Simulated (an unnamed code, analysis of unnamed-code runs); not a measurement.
# TaAlO4 (C2/m): the host for defect calculations, part 2 of 3

Aim: the runs on the perfect crystal TaAlO4 (C2/m) that a defect calculation needs first.

unnamed code; plane-wave PAW DFT, LDA; single point of the host's primitive cell on a dense mesh (the session's first sound run).

So far: Starting point; Primitive cell on a dense mesh; Self-consistent run.

## Step 4: Defect free supercell relaxed from its symmetric sites

This cell, the one that will hold the defects, is built from the relaxed host. Its coarser k-points can move the atoms a little, so it is relaxed from the symmetric sites, as the reference for the test of stability.

This step: plane-wave PAW DFT, LDA; relaxation of the defect-free supercell from its symmetric sites (unnamed code).

Contents of pristine.symmetric/input.yaml:

```yaml
crystal:
  lattice:
    - [0.0, -11.2497219756, 0.0]
    - [-12.0517728624, 3.7499073252, -0.0020329923]
    - [3.9027782187, 0.0, -12.1971294045]
  atoms:
    - { symbol: Ta, position: [0.2980209542, 0.3940628625, 0.3840099074] }
    - { symbol: Ta, position: [0.0353123792, 0.1059371375, 0.1159900926] }
    - { symbol: Al, position: [0.2663918285, 0.2991754854, 0.0895154761] }
    - { symbol: Al, position: [0.0669415049, 0.2008245146, 0.4104845239] }
    - { symbol: O, position: [0.119316348, 0.357949044, 0.3990185498] }
    - { symbol: O, position: [0.2140169853, 0.142050956, 0.1009814502] }
    - { symbol: O, position: [0.3140600097, 0.4421800292, 0.0669898397] }
    - { symbol: O, position: [0.0192733236, 0.0578199708, 0.4330101603] }
    - { symbol: O, position: [0.0471194971, 0.1413584912, 0.2631543606] }
    - { symbol: O, position: [0.2862138363, 0.3586415088, 0.2368456394] }
    - { symbol: O, position: [0.087542348, 0.262627044, 0.0710823108] }
    - { symbol: O, position: [0.2457909853, 0.237372956, 0.4289176892] }
    - { symbol: Ta, position: [0.2980209542, 0.3940628625, 0.8840099074] }
    - { symbol: Ta, position: [0.0353123792, 0.1059371375, 0.6159900926] }
    - { symbol: Al, position: [0.2663918285, 0.2991754854, 0.5895154761] }
    - { symbol: Al, position: [0.0669415049, 0.2008245146, 0.9104845239] }
    - { symbol: O, position: [0.119316348, 0.357949044, 0.8990185498] }
    - { symbol: O, position: [0.2140169853, 0.142050956, 0.6009814502] }
    - { symbol: O, position: [0.3140600097, 0.4421800292, 0.5669898397] }
    - { symbol: O, position: [0.0192733236, 0.0578199708, 0.9330101603] }
    - { symbol: O, position: [0.0471194971, 0.1413584912, 0.7631543606] }
    - { symbol: O, position: [0.2862138363, 0.3586415088, 0.7368456394] }
    - { symbol: O, position: [0.087542348, 0.262627044, 0.5710823109] }
    - { symbol: O, position: [0.2457909853, 0.237372956, 0.9289176892] }
    - { symbol: Ta, position: [0.2980209542, 0.8940628625, 0.3840099074] }
    - { symbol: Ta, position: [0.0353123792, 0.6059371375, 0.1159900926] }
    - { symbol: Al, position: [0.2663918285, 0.7991754853, 0.0895154761] }
    - { symbol: Al, position: [0.0669415049, 0.7008245147, 0.4104845239] }
    - { symbol: O, position: [0.119316348, 0.857949044, 0.3990185498] }
    - { symbol: O, position: [0.2140169853, 0.642050956, 0.1009814502] }
[... 108 atom lines left out ...]
    - { symbol: O, position: [0.9807266764, 0.9421800292, 0.5669898397] }
    - { symbol: O, position: [0.6859399903, 0.5578199708, 0.9330101603] }
    - { symbol: O, position: [0.7137861637, 0.6413584912, 0.7631543606] }
    - { symbol: O, position: [0.9528805029, 0.8586415088, 0.7368456394] }
    - { symbol: O, position: [0.7542090147, 0.762627044, 0.5710823109] }
    - { symbol: O, position: [0.912457652, 0.737372956, 0.9289176892] }
basis:
  ecutwfc: 420
  xc_grid: 2
hamiltonian:
  xc: lda
kpoints:
  mp_grid: { grid: [1, 1, 1] }
scf:
  occupations: { method: fermi_dirac, width: 0.01 }
  max_iter: 80
output:
  forces: true
relax:
  f_tol: 0.01
  max_steps: 60
  escape_saddle: false
checkpoint:
  write: "../pristine.symmetric.run"
  compress: false
  write_wavefunctions: false
  write_every: 100000
```

Started as:

```sh
$ dft run input.yaml --threads 4 --pin off --max-ram 15073MiB --backend cpu --events-out ev --progress --plain --runs-dir out
```

Numbers of over 12 decimals in the logs are rounded to 6 here.

Output:

```text
[... repeated set-up lines and file paths are left out, and long positions are rounded to six places ...]
[...]
Crystal: 144 atoms, lattice volume = 1653.765 Å³
Basis set: ecut = 420 eV, 32329 PW (Γ), exchange–correlation on 160×180×180 points (8 copies of the dense FFT grid, shifted against one another)
Bands: 624, of which v1, the nominal top of the filled ones, is band 480 counted from 1 (479 counted from 0)
Symmetry: 24 space group operations
[...]
k-points: 1
[...]
SCF iter   1: F=—  HF=-298191.317482 eV  |F-HF|=—  |Δ(HF+E_count)|=         —  Δρ=1.87e-2  dr2=5.55e0  ethr=1.77e-3  ⟨swp⟩=7.0  Hψ=2646  notcnv=0  defer=6
[...]
SCF iter   9: F=-298189.959112 eV  HF=-298189.959113 eV  |F-HF|=6.74e-7  |Δ(HF+E_count)|=   8.34e-7  Δρ=9.30e-6  dr2=1.24e-6  ethr=2.60e-10  ⟨swp⟩=4.0  Hψ=1748  notcnv=0
SCF 1 converged in 9 iterations: F = -298189.959112 eV  dr2 = 1.24e-6
[...]
relax step   1: F+E_penalty+E_count = -298189.95911185 eV  Δ(F+E_penalty+E_count) = +0.000e0 eV  max|allowed force component| = 8.460e-2 eV/Å  Δτ_max = 0.0000 Å  (9 SCF iters, dr2 threshold 2.50e-6 eV, accepted)
[... the SCF cycles and remarks between the steps are left out from here to the last step ...]
relax step   2: F+E_penalty+E_count = -298189.96666942 eV  Δ(F+E_penalty+E_count) = -7.558e-3 eV  max|allowed force component| = 4.499e-2 eV/Å  Δτ_max = 0.0034 Å  (6 SCF iters, dr2 threshold 4.47e-7 eV, accepted)
relax step   3: F+E_penalty+E_count = -298189.96953377 eV  Δ(F+E_penalty+E_count) = -2.864e-3 eV  max|allowed force component| = 1.737e-2 eV/Å  Δτ_max = 0.0034 Å  (6 SCF iters, dr2 threshold 1.26e-7 eV, accepted)
SCF iter   1: F=—  HF=-298189.968619 eV  |F-HF|=—  |Δ(HF+E_count)|=         —  Δρ=1.29e-4  dr2=2.52e-4  ethr=9.40e-8  ⟨swp⟩=2.0  Hψ=1110  notcnv=0  defer=139
[...]
SCF iter   6: F=-298189.969855 eV  HF=-298189.969855 eV  |F-HF|=1.16e-10  |Δ(HF+E_count)|=   1.93e-8  Δρ=6.00e-7  dr2=6.30e-9  ethr=1.04e-11  ⟨swp⟩=3.0  Hψ=1492  notcnv=0
SCF 4 converged in 6 iterations: F = -298189.969855 eV  dr2 = 6.30e-9
relax step   4: F+E_penalty+E_count = -298189.96985507 eV  Δ(F+E_penalty+E_count) = -3.213e-4 eV  max|allowed force component| = 8.269e-3 eV/Å  Δτ_max = 0.0007 Å  (6 SCF iters, accepted)
SCF converged after 6 iterations
Free energy (F): -298189.969855 eV
[...]
Internal energy: -298189.969855 eV  (E = F + TS)
E sigma→0 (E₀):  -298189.969855 eV
Fermi energy:    8.680794 eV
[...]
--- Forces (eV/Å), atoms counted from 1 ---
  atom   1  Ta    -0.00103092    -0.00008779    -0.00061874
  atom   2  Ta     0.00103092     0.00008779     0.00061874
  atom   3  Al    -0.00826880     0.00016633     0.00128487
  atom   4  Al     0.00826880    -0.00016633    -0.00128487
  atom   5  O     -0.00135654     0.00037605    -0.00130223
  atom   6  O      0.00135654    -0.00037605     0.00130223
  atom   7  O     -0.00043754    -0.00010159     0.00000046
  atom   8  O      0.00043754     0.00010159    -0.00000046
  atom   9  O     -0.00233987     0.00009426     0.00339739
  atom  10  O      0.00233987    -0.00009426    -0.00339739
  atom  11  O      0.00407155     0.00040350    -0.00042758
  atom  12  O     -0.00407155    -0.00040350     0.00042758
  atom  13  Ta    -0.00103092    -0.00008779    -0.00061874
  atom  14  Ta     0.00103092     0.00008779     0.00061874
  atom  15  Al    -0.00826880     0.00016633     0.00128487
  atom  16  Al     0.00826880    -0.00016633    -0.00128487
  atom  17  O     -0.00135654     0.00037605    -0.00130223
  atom  18  O      0.00135654    -0.00037605     0.00130223
  atom  19  O     -0.00043754    -0.00010159     0.00000046
  atom  20  O      0.00043754     0.00010159    -0.00000046
  atom  21  O     -0.00233987     0.00009426     0.00339739
  atom  22  O      0.00233987    -0.00009426    -0.00339739
  atom  23  O      0.00407155     0.00040350    -0.00042758
  atom  24  O     -0.00407155    -0.00040350     0.00042758
  atom  25  Ta    -0.00103092    -0.00008779    -0.00061874
  atom  26  Ta     0.00103092     0.00008779     0.00061874
  atom  27  Al    -0.00826880     0.00016633     0.00128487
  atom  28  Al     0.00826880    -0.00016633    -0.00128487
  atom  29  O     -0.00135654     0.00037605    -0.00130223
  atom  30  O      0.00135654    -0.00037605     0.00130223
  atom  31  O     -0.00043754    -0.00010159     0.00000046
  atom  32  O      0.00043754     0.00010159    -0.00000046
  atom  33  O     -0.00233987     0.00009426     0.00339739
  atom  34  O      0.00233987    -0.00009426    -0.00339739
  atom  35  O      0.00407155     0.00040350    -0.00042758
  atom  36  O     -0.00407155    -0.00040350     0.00042758
  atom  37  Ta    -0.00103092    -0.00008779    -0.00061874
  atom  38  Ta     0.00103092     0.00008779     0.00061874
  atom  39  Al    -0.00826880     0.00016633     0.00128487
  atom  40  Al     0.00826880    -0.00016633    -0.00128487
[...]
atom 133  Ta    -0.00103092    -0.00008779    -0.00061874
  atom 134  Ta     0.00103092     0.00008779     0.00061874
  atom 135  Al    -0.00826880     0.00016633     0.00128487
  atom 136  Al     0.00826880    -0.00016633    -0.00128487
  atom 137  O     -0.00135654     0.00037605    -0.00130223
  atom 138  O      0.00135654    -0.00037605     0.00130223
  atom 139  O     -0.00043754    -0.00010159     0.00000046
  atom 140  O      0.00043754     0.00010159    -0.00000046
  atom 141  O     -0.00233987     0.00009426     0.00339739
  atom 142  O      0.00233987    -0.00009426    -0.00339739
  atom 143  O      0.00407155     0.00040350    -0.00042758
  atom 144  O     -0.00407155    -0.00040350     0.00042758
  max |Σ_I F_I| component: 3.12e-17 eV/Å
--- Relaxed structure (4 steps of the walk, 4 accepted, 0 SCFs on fresh bases) ---
  F+E_penalty+E_count = -298189.96985507 eV   max|allowed force component| = 8.269e-3 eV/Å
  atoms:
    - { symbol: Ta, position: [0.297979, 0.393944, 0.384089] }
    - { symbol: Ta, position: [0.035355, 0.106056, 0.115911] }
    - { symbol: Al, position: [0.266396, 0.299189, 0.089597] }
    - { symbol: Al, position: [0.066938, 0.200811, 0.410403] }
    - { symbol: O, position: [0.119437, 0.358315, 0.398660] }
    - { symbol: O, position: [0.213896, 0.141685, 0.101340] }
    - { symbol: O, position: [0.314059, 0.442244, 0.066988] }
    - { symbol: O, position: [0.019274, 0.057756, 0.433012] }
    - { symbol: O, position: [0.047194, 0.141562, 0.263160] }
    - { symbol: O, position: [0.286139, 0.358438, 0.236840] }
    - { symbol: O, position: [0.087575, 0.262700, 0.070885] }
    - { symbol: O, position: [0.245758, 0.237300, 0.429115] }
    - { symbol: Ta, position: [0.297979, 0.393944, 0.884089] }
    - { symbol: Ta, position: [0.035355, 0.106056, 0.615911] }
    - { symbol: Al, position: [0.266396, 0.299189, 0.589597] }
    - { symbol: Al, position: [0.066938, 0.200811, 0.910403] }
    - { symbol: O, position: [0.119437, 0.358315, 0.898660] }
    - { symbol: O, position: [0.213896, 0.141685, 0.601340] }
    - { symbol: O, position: [0.314059, 0.442244, 0.566988] }
    - { symbol: O, position: [0.019274, 0.057756, 0.933012] }
    - { symbol: O, position: [0.047194, 0.141562, 0.763160] }
    - { symbol: O, position: [0.286139, 0.358438, 0.736840] }
    - { symbol: O, position: [0.087575, 0.262700, 0.570885] }
    - { symbol: O, position: [0.245758, 0.237300, 0.929115] }
    - { symbol: Ta, position: [0.297979, 0.893944, 0.384089] }
    - { symbol: Ta, position: [0.035355, 0.606056, 0.115911] }
    - { symbol: Al, position: [0.266396, 0.799189, 0.089597] }
    - { symbol: Al, position: [0.066938, 0.700811, 0.410403] }
    - { symbol: O, position: [0.119437, 0.858315, 0.398660] }
    - { symbol: O, position: [0.213896, 0.641685, 0.101340] }
    - { symbol: O, position: [0.314059, 0.942244, 0.066988] }
    - { symbol: O, position: [0.019274, 0.557756, 0.433012] }
    - { symbol: O, position: [0.047194, 0.641562, 0.263160] }
    - { symbol: O, position: [0.286139, 0.858438, 0.236840] }
    - { symbol: O, position: [0.087575, 0.762700, 0.070885] }
    - { symbol: O, position: [0.245758, 0.737300, 0.429115] }
    - { symbol: Ta, position: [0.297979, 0.893944, 0.884089] }
    - { symbol: Ta, position: [0.035355, 0.606056, 0.615911] }
    - { symbol: Al, position: [0.266396, 0.799189, 0.589597] }
    - { symbol: Al, position: [0.066938, 0.700811, 0.910403] }
    - { symbol: O, position: [0.119437, 0.858315, 0.898660] }
    - { symbol: O, position: [0.213896, 0.641685, 0.601340] }
    - { symbol: O, position: [0.314059, 0.942244, 0.566988] }
    - { symbol: O, position: [0.019274, 0.557756, 0.933012] }
    - { symbol: O, position: [0.047194, 0.641562, 0.763160] }
    - { symbol: O, position: [0.286139, 0.858438, 0.736840] }
    - { symbol: O, position: [0.087575, 0.762700, 0.570885] }
    - { symbol: O, position: [0.245758, 0.737300, 0.929115] }
    - { symbol: Ta, position: [0.631312, 0.393944, 0.384089] }
    - { symbol: Ta, position: [0.368688, 0.106056, 0.115911] }
    - { symbol: Al, position: [0.599729, 0.299189, 0.089597] }
    - { symbol: Al, position: [0.400271, 0.200811, 0.410403] }
    - { symbol: O, position: [0.452771, 0.358315, 0.398660] }
    - { symbol: O, position: [0.547229, 0.141685, 0.101340] }
    - { symbol: O, position: [0.647393, 0.442244, 0.066988] }
    - { symbol: O, position: [0.352607, 0.057756, 0.433012] }
    - { symbol: O, position: [0.380528, 0.141562, 0.263160] }
    - { symbol: O, position: [0.619472, 0.358438, 0.236840] }
    - { symbol: O, position: [0.420908, 0.262700, 0.070885] }
    - { symbol: O, position: [0.579092, 0.237300, 0.429115] }
    - { symbol: Ta, position: [0.631312, 0.393944, 0.884089] }
    - { symbol: Ta, position: [0.368688, 0.106056, 0.615911] }
    - { symbol: Al, position: [0.599729, 0.299189, 0.589597] }
    - { symbol: Al, position: [0.400271, 0.200811, 0.910403] }
[...]
- { symbol: Ta, position: [0.631312, 0.893944, 0.384089] }
    - { symbol: Ta, position: [0.368688, 0.606056, 0.115911] }
    - { symbol: Al, position: [0.599729, 0.799189, 0.089597] }
    - { symbol: Al, position: [0.400271, 0.700811, 0.410403] }
[...]
- { symbol: Ta, position: [0.631312, 0.893944, 0.884089] }
    - { symbol: Ta, position: [0.368688, 0.606056, 0.615911] }
    - { symbol: Al, position: [0.599729, 0.799189, 0.589597] }
    - { symbol: Al, position: [0.400271, 0.700811, 0.910403] }
[...]
- { symbol: Ta, position: [0.964645, 0.393944, 0.384089] }
    - { symbol: Ta, position: [0.702021, 0.106056, 0.115911] }
    - { symbol: Al, position: [0.933062, 0.299189, 0.089597] }
    - { symbol: Al, position: [0.733604, 0.200811, 0.410403] }
[...]
- { symbol: Ta, position: [0.964645, 0.393944, 0.884089] }
    - { symbol: Ta, position: [0.702021, 0.106056, 0.615911] }
    - { symbol: Al, position: [0.933062, 0.299189, 0.589597] }
    - { symbol: Al, position: [0.733604, 0.200811, 0.910403] }
[...]
- { symbol: Ta, position: [0.964645, 0.893944, 0.384089] }
    - { symbol: Ta, position: [0.702021, 0.606056, 0.115911] }
    - { symbol: Al, position: [0.933062, 0.799189, 0.089597] }
    - { symbol: Al, position: [0.733604, 0.700811, 0.410403] }
[...]
- { symbol: O, position: [0.713861, 0.641562, 0.263160] }
    - { symbol: O, position: [0.952806, 0.858438, 0.236840] }
    - { symbol: O, position: [0.754242, 0.762700, 0.070885] }
    - { symbol: O, position: [0.912425, 0.737300, 0.429115] }
    - { symbol: Ta, position: [0.964645, 0.893944, 0.884089] }
    - { symbol: Ta, position: [0.702021, 0.606056, 0.615911] }
    - { symbol: Al, position: [0.933062, 0.799189, 0.589597] }
    - { symbol: Al, position: [0.733604, 0.700811, 0.910403] }
    - { symbol: O, position: [0.786104, 0.858315, 0.898660] }
    - { symbol: O, position: [0.880563, 0.641685, 0.601340] }
    - { symbol: O, position: [0.980726, 0.942244, 0.566988] }
    - { symbol: O, position: [0.685941, 0.557756, 0.933012] }
    - { symbol: O, position: [0.713861, 0.641562, 0.763160] }
    - { symbol: O, position: [0.952806, 0.858438, 0.736840] }
    - { symbol: O, position: [0.754242, 0.762700, 0.570885] }
    - { symbol: O, position: [0.912425, 0.737300, 0.929115] }
```

The job ended after 94 s (4 threads of Arm Neoverse V1, shared host; peak memory 2.6 GiB).

The steps of the relaxation:

```csv
step,energy less that of the first step (eV),largest force component (eV/Å)
1,0.0000,0.0846
2,-0.0076,0.0450
3,-0.0104,0.0174
4,-0.0107,0.0083
```

The run keeps the 24 symmetry operations that it works with, so distortions that break them were not tested.

First to last step the energy falls by 0.011 eV; the largest move, 0.007 Å, is that of O137 and 23 other atoms alike.

(Part 2 of 3 ends here.)

[Logs are printed without paths, hosts, clocks, repeated set-up lines and the standing remarks that a program may print on its own settings, such as how far it seeks lower states.]

[Hosts, paths, dates, database ids (printed as entryN), source tags and the programs' standing remarks are cut or masked in the printed files.]

[Runs of the host that timed out are not shown.]

[For some hosts the program warned that the k-mesh of the response run may be too coarse for force constants and the static dielectric constant; such warnings are not always shown.]
